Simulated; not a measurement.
# The substitutional impurity Y_Mg in MgF2 (P4_2/mnm) at charge −1, part 2 of 2

Aim: the structure, spin and electronic states of Y_Mg in MgF2 (P4_2/mnm) with charge −1. The model is a cell of 72 host atoms with 1 Mg taken out and 1 Y put in.

Plane-wave PAW DFT, PBEsol; relaxation and single points of a defect supercell at fixed charge in a uniform background.

So far: The starting structure; Geometry, PBEsol.

**3. Single point**

Level of this step: plane-wave PAW DFT, PBEsol; single point of a charged defect supercell on the structure relaxed with PBEsol; PAW set soft_1.

Defect states can disperse in a cell of this size, so the energy is taken again at a 2×2×2 shifted mesh, on the relaxed structure. This run also reports how far each state near the gap is spread.

The sampling is now a 2×2×2 shifted mesh.

Input file qm1.point/input.yaml:

```yaml
crystal:
  checkpoint: "../qm1.relax.run"
  host: checkpoint
total_charge: -1
basis:
  ecutwfc: 420
  xc_grid: 2
hamiltonian:
  xc: pbesol
  pseudopotentials: { kind: paw, paw: { folder: soft_1 }, xc_functional: pbe }
kpoints:
  mp_grid: { grid: [2, 2, 2], shift: [0.5, 0.5, 0.5] }
scf:
  occupations: { method: fermi_dirac, width: 0.01 }
  max_iter: 60
output:
  forces: true
  eigenvalues: true
  charged_corrections:
    epsilon: [2.03, 2.03, 2.06]
    static_epsilon: [5.73, 5.73, 4.84]
    defect_position: [0.5, 0.5, 0.666667]
  eigenstates: { localisation: true }
  populations: true
  band_densities: [{ bands: [v1, v1] }, { bands: [c1, c1] }]
  write_density: true
  write_potential: true
  volumetric_format: npy
checkpoint:
  read: "../qm1.relax.run"
  write: "../qm1.point.run"
  compress: false
  write_wavefunctions: false
  write_every: 100000
```

Run with:

```console
$ dft run input.yaml --threads 4 --pin off --max-ram 7536MiB --backend cpu --events-out ev --progress --plain --runs-dir out
```

Numbers of over 12 decimals in the logs are rounded to 6 here.

The program printed:

```text
[...]
crystal.checkpoint: the structure is that of <dir>, a `relax` run, at its step 5: its result, under pbesol at a charge of -1 e; 72 atoms read, 0 with a starting moment; crystal.structure_sha256 for this input is
[...]
Crystal: 72 atoms, lattice volume = 791.292 Å³
Basis set: ecut = 420 eV, 15483 PW (Γ), exchange–correlation on 128×128×128 points (8 copies of the dense FFT grid, shifted against one another)
Bands: 361, of which v1, the nominal top of the filled ones, is band 289 counted from 1 (288 counted from 0)
Symmetry: 1 space group operations
[...]
k-points: 4 of 8 (time reversal used)
[...]
Stability of the state it starts from, as read at its close in the unpolarized treatment: not read negative (Ritz values of 1 − χ₀K, real part plus size of imaginary part, from 1.0 to 1.4, by its mixing steps under no symmetry)
[...]
iter 1 solved again at ethr=2.80e-7 eV; its pass at ethr=3.10e-3 eV (dr2=1.62e-3 eV) is discarded
[...]
SCF iter   6: F=-86302.029990 eV  HF=-86302.029990 eV  |F-HF|=4.15e-9  |Δ(HF+E_count)|=   1.37e-7  Δρ=1.98e-6  dr2=3.44e-8  ethr=1.73e-11  ⟨swp⟩=10.0  Hψ=10892  notcnv=0
SCF 1 converged in 6 iterations: F = -86302.029990 eV  dr2 = 3.44e-8
[...]
SCF converged after 6 iterations
Free energy (F): -86302.029990 eV
[...]
Internal energy: -86302.029990 eV  (E = F + TS)
E sigma→0 (E₀):  -86302.029990 eV
Fermi energy:    10.050175 eV
[...]
--- Forces (eV/Å), atoms counted from 1 ---
  atom   1  Mg     0.00755218     0.00528398     0.00086681
  atom   2  Mg     0.00046072     0.00066580     0.00332761
  [... 12 atoms left out ...]
  atom  15  F     -0.00169473    -0.00314171    -0.00369151
  [... 12 atoms left out ...]
  atom  28  F     -0.00532390     0.00303610     0.02382080
  [... 5 atoms left out ...]
  atom  34  F     -0.00480516     0.00703304    -0.01751332
  [... 13 atoms left out ...]
  atom  48  F      0.00577586    -0.00762748     0.01748008
  [... 2 atoms left out ...]
  atom  51  F      0.00762799    -0.00319647     0.00538729
  [... 2 atoms left out ...]
  atom  54  F      0.00692658    -0.00518281    -0.02181356
  [... 1 atom left out ...]
  atom  56  Mg    -0.00359882    -0.00272157     0.00475525
  [... 5 atoms left out ...]
  atom  62  Mg     0.00354551     0.00182749    -0.00699410
  [... 5 atoms left out ...]
  atom  68  Y     -0.00158220     0.00037167    -0.00079833
  [... 2 atoms left out ...]
  atom  71  F     -0.00022135     0.00269991     0.00477592
  [... 1 atom left out ...]
  max |Σ_I F_I| component: 9.29e-6 eV/Å
[...]
F Makov-Payne    = n/a  (the rows are of the electrons' constant alone; dft place-levels tells what screens the charge)
[...]
--- Band table (eV) ---
[...]
[... further k-points left out ...]
--- Löwdin populations: 72 sites ---
  site symbol       q [e]
     0     Mg      8.3789
     1     Mg      8.3739
  [... 12 atoms left out ...]
    14      F      7.6211
  [... 12 atoms left out ...]
    27      F      7.6426
  [... 5 atoms left out ...]
    33      F      7.6423
  [... 13 atoms left out ...]
    47      F      7.6423
  [... 2 atoms left out ...]
    50      F      7.7759
  [... 2 atoms left out ...]
    53      F      7.6424
  [... 1 atom left out ...]
    55     Mg      8.3916
  [... 5 atoms left out ...]
    61     Mg      8.3916
  [... 5 atoms left out ...]
    67      Y     10.0662
  [... 2 atoms left out ...]
    70      F      7.6210
  [... 1 atom left out ...]
  spilling = 0.004263 (of n_electrons = 578.000000)
--- Band densities, each state counted as filled ---
  window                                       electrons  max residual (eV)  cut levels
  bands: [v1, v1]                               2.000000             1.3e-9           0
  bands: [c1, c1]                               2.000000             6.7e-5           0
```

It took 78 s on 4 threads of Arm Neoverse V2, shared host; peak memory 4.9 GiB.

Under PBEsol at a 2×2×2 shifted mesh the largest force component on this structure is 0.02 eV/Å.

States next to the filling edge at the first k-point, on the run's own zero (eigenstates.tsv). The participation number counts the atoms that a state is spread over, of 72; bands count from 0.

```
spin  band  energy (eV)  occupation  participation  largest share on  share
both   283        2.109        2.00           29.1               F33   0.05
both   284        2.158        2.00           27.9               F59   0.08
both   285        2.165        2.00           23.2                F3   0.10
both   286        2.196        2.00           23.2               F29   0.07
both   287        2.374        2.00           40.7                F4   0.04
both   288        9.767        2.00           29.8               Y68   0.14
both   289       10.369        0.00            5.5               Y68   0.41
both   290       10.718        0.00            2.6               Y68   0.60
both   291       10.746        0.00            2.6               Y68   0.60
both   292       11.118        0.00           53.5               F53   0.03
both   293       11.169        0.00           54.5                F3   0.03
```

Under PBEsol at the first k-point of a 2×2×2 shifted mesh, the highest filled state is spread over 30 of 72 atoms, and the lowest empty one, 0.60 eV above it, is spread over 5 of 72 atoms.

Valence electrons by atom (Löwdin), nearest atoms first, with the excess over far atoms of the same element, which can also hold differences between inequivalent host sites (the log counts sites from 0):

```csv
atom,distance from the centre (Å),electrons,excess
Y68,0.01,10.066,-
F15,2.14,7.621,-0.160
F71,2.14,7.621,-0.160
F48,2.20,7.642,-0.139
F54,2.20,7.642,-0.139
F28,2.21,7.643,-0.138
F34,2.21,7.642,-0.139
Mg62,3.18,8.392,0.011
```

Smooth density of the highest filled band in the ab plane at fractional z = 0.667, through the centre, with atoms of Mg and F and Y within 0.45 Å of it.

Ten steps, logarithmic in the rise over the least value, from '_' (0.00 Å⁻³) to '@' (0.10 Å⁻³), each cell a mean:
```
....::::::::::::::::--::::::::------::::::..........
..::::::::::::::......::::::------::::..__________..
::::::::::::::..--==--__::------::::::..__==++--__..
::::::::::::....**%%**..::------::::::..__++**==__..
::::::::::::::..++##==..--==----::::....__::--..__..
::::::....::::::::::--========--..______________..::
::::....::..::====++++****++==::..--::__......::::::
::::::==##++..==**########**==..++**==__..::::::::--
--::..++%%**::++**##%%%%%%**==__==++--__::::::::----
--::..::==::--++##%%@@@@@@**..__......::::----------
::::::....::==++##%%@@@@%%++++..::--------------::::
--::::------==++**####****##++++****++====------::::
::::--------========--==****%%@@%%##**++--::::::::::
::::----------::::..__::--##@@@@@@##**==::......::::
------::::::....--==....++%%@@@@%%##**==::##**::..--
----::::::::__::****::::++##%%%%####++----%%##--..::
::::::::::..__..++++..--++**********++--..==--..::::
::::........________..--==++++====------..____..::::
::..__....____......::--====--..--==....::::::::::::
::__..++++::__..::::--------..--%%%%==__::::::::::::
::__::++**--__..::::--------..::****--__::::::::::::
....__::::__..::::::--------::__..::..::::::::::::::
..__..____....::::----::::::::::::::::::::::::::::..
::....::::::::::------::::--::::----::::::::::::....
```
Columns run along a (9.3 Å), rows up along b (9.3 Å). Atoms in or near the plane, at fractional coordinates: Mg at (0.00, 0.00), F at (0.34, 0.34), F at (0.15, 0.15), Mg at (0.00, 0.50), F at (0.35, 0.85), F at (0.15, 0.65), Mg at (0.50, 0.00), F at (0.85, 0.35), F at (0.65, 0.15), Y at (0.50, 0.50), F at (0.85, 0.85), F at (0.66, 0.66).

Smooth density of the lowest empty band in the ab plane at fractional z = 0.667, through the centre, with atoms of Mg and F and Y within 0.45 Å of it.

Ten steps, logarithmic in the rise over the least value, from '_' (0.00 Å⁻³) to '@' (0.40 Å⁻³), each cell a mean:
```
____________________________________________________
________________....________________________________
________________----______________________..::..____
________________::==::____________________..::..____
________________::--..______________________________
____________________........________________________
______________..::::------::..______________________
____..----::__::--==++++++--..____....______________
____..::==::__::==**######++..______________________
________..__..--++**%%@@%%++....____________________
____________..--==**%%@@@@++--........______________
____________..::--++######**++++==--::..____________
______________..::::::::==##@@@@##++--::____________
______________________::::##@@@@##**==::____________
________________________--**%%%%##++==..__--::..____
________________..______--++****++==--..__====--____
________________..______::--======--::____......____
________________________..::::::....________________
________________________________....________________
______....______________________--==..______________
______::::______________________::==::______________
________________________________..::..______________
____________________________________________________
____________________________________________________
```
Columns run along a (9.3 Å), rows up along b (9.3 Å). Atoms in or near the plane, at fractional coordinates: Mg at (0.00, 0.00), F at (0.34, 0.34), F at (0.15, 0.15), Mg at (0.00, 0.50), F at (0.35, 0.85), F at (0.15, 0.65), Mg at (0.50, 0.00), F at (0.85, 0.35), F at (0.65, 0.15), Y at (0.50, 0.50), F at (0.85, 0.85), F at (0.66, 0.66).

Valence density in the ab plane at fractional z = 0.667, through the centre, with atoms of Mg and F and Y within 0.45 Å of it. It is the smooth field of the valence electrons, not physical close to the nuclei.

Ten steps, logarithmic in the rise over the least value, from '_' (0 e/Å³) to '@' (23 e/Å³), each cell a mean:
```
%%**..____________....--##%%**..____________....--##
--..__________..----::..::--..__________..--==--::::
____________..==**##++::..____________..--**##**--..
____________..==##%%**--______________..==##%%##--..
____________..--++**==::______________..::++**==::__
______......__..::::..__________..::......::::..____
____::==++--..________________::==++==::____________
__..==##%%++::______________..--##%%##--..__________
__..==##%%**::__________......--**##**--..__________
....--++++--..______..::------::--==--..____________
##==..::::..________::==++++++--......__________::**
@@##::______________::++++++++==..______________==%%
%%**..____________..::==++++++--..__________....--##
--..__________..::--::--======::________..------..--
____________..==****==::::::....______..--**##++::..
____________::++%%%%++::______________..==##%%**--__
____________::==####==..______________..--++**++::__
______........::----::__________......__..::::::____
____::====--..________________::====--..____________
__..==####++::______________..==####**::____________
__::++##%%++::______________..==##%%**::____________
....--++++--..____________....--++++==..____________
**==..::::..__________::****==....::..__________::++
@@##::________________==@@@@##..________________==@@
```
Columns run along a (9.3 Å), rows up along b (9.3 Å). Atoms in or near the plane, at fractional coordinates: Mg at (0.00, 0.00), F at (0.34, 0.34), F at (0.15, 0.15), Mg at (0.00, 0.50), F at (0.35, 0.85), F at (0.15, 0.65), Mg at (0.50, 0.00), F at (0.85, 0.35), F at (0.65, 0.15), Y at (0.50, 0.50), F at (0.85, 0.85), F at (0.66, 0.66).

From the caveats of place-levels on the PBEsol run of this state at a 2×2×2 shifted mesh, each cut to its opening words:

- charge −1: it parts from the run at its places by a charge that spreads by about 4.5 Å along one vector (1.6 Å or more is wide), by its potential at epsilon [2.03, 2.03, [...]
- charge −1: a band-filling correction moves a carrier to the host's band edge, which changes its energy by -0.665 eV
- charge −1: its displacements don't fall off away from the defect: farther atoms stand 0.014 Å off the host's places

**4. Summary of results**

* charge: −1
* total moment: none, the run has no spin polarisation
* energy gained in the first finished relaxation of this state as set up: 2.36 eV, from the randomly displaced start
* largest displacement from the ideal sites: 0.23 Å
* neighbours of Y68: F 2.14, F 2.14, F 2.20, F 2.20, F 2.20, F 2.20 Å
* move of Y68 off its site: 0.00 Å
* highest filled state at the first k-point: spread over 30 of 72 atoms
* lowest empty state at the first k-point: 0.60 eV above it, spread over 5 of 72 atoms

At charge −1 the cell relaxes by 2.36 eV from its start (a figure that depends in part on that start) in its first finished relaxation; after the last one (PBEsol) atoms stand up to 0.23 Å from the ideal sites; at the first k-point the highest filled state is spread over 30 of 72 atoms and the lowest empty one lies 0.60 eV above it. place-levels (PBEsol) holds charge −1 at 0 μB (lowest) and 2 μB (0.38 eV over the lowest), and puts (0/−1) at 6.99 eV (with band filling) above the valence top, with a gap of 6.89 eV. The energy fell by 2.359 eV from the randomly displaced start; against the sites as typed, F28 ends farthest off, by 0.23 Å, once the mean shift is taken out. Against a neutral run at the same places, place-levels reads the difference in charge as wide (4.48 Å where it is widest against the cell, wide from 1.61 Å); the carrier so read can be that of either run. Under PBEsol at a 2×2×2 shifted mesh, the place-levels run that reads this state adds a band-filling term of -0.66 eV, which it does where it finds carriers beyond a band edge of the host. Limits: PBEsol makes the gap too small and tends to spread out bound carriers.

[Logs are printed without paths, hosts, clocks, repeated set-up lines and the standing remarks that a program may print on its own settings, such as how far it seeks lower states.]

[Hosts, paths, dates, database ids (printed as entryN), source tags and the programs' standing remarks are cut or masked in the printed files.]

[A defect's name tells the site on which it was built; relaxed atoms can leave that site.]

[For some hosts the program warned that the k-mesh of the response run may be too coarse for force constants and the static dielectric constant; such warnings are not shown here.]
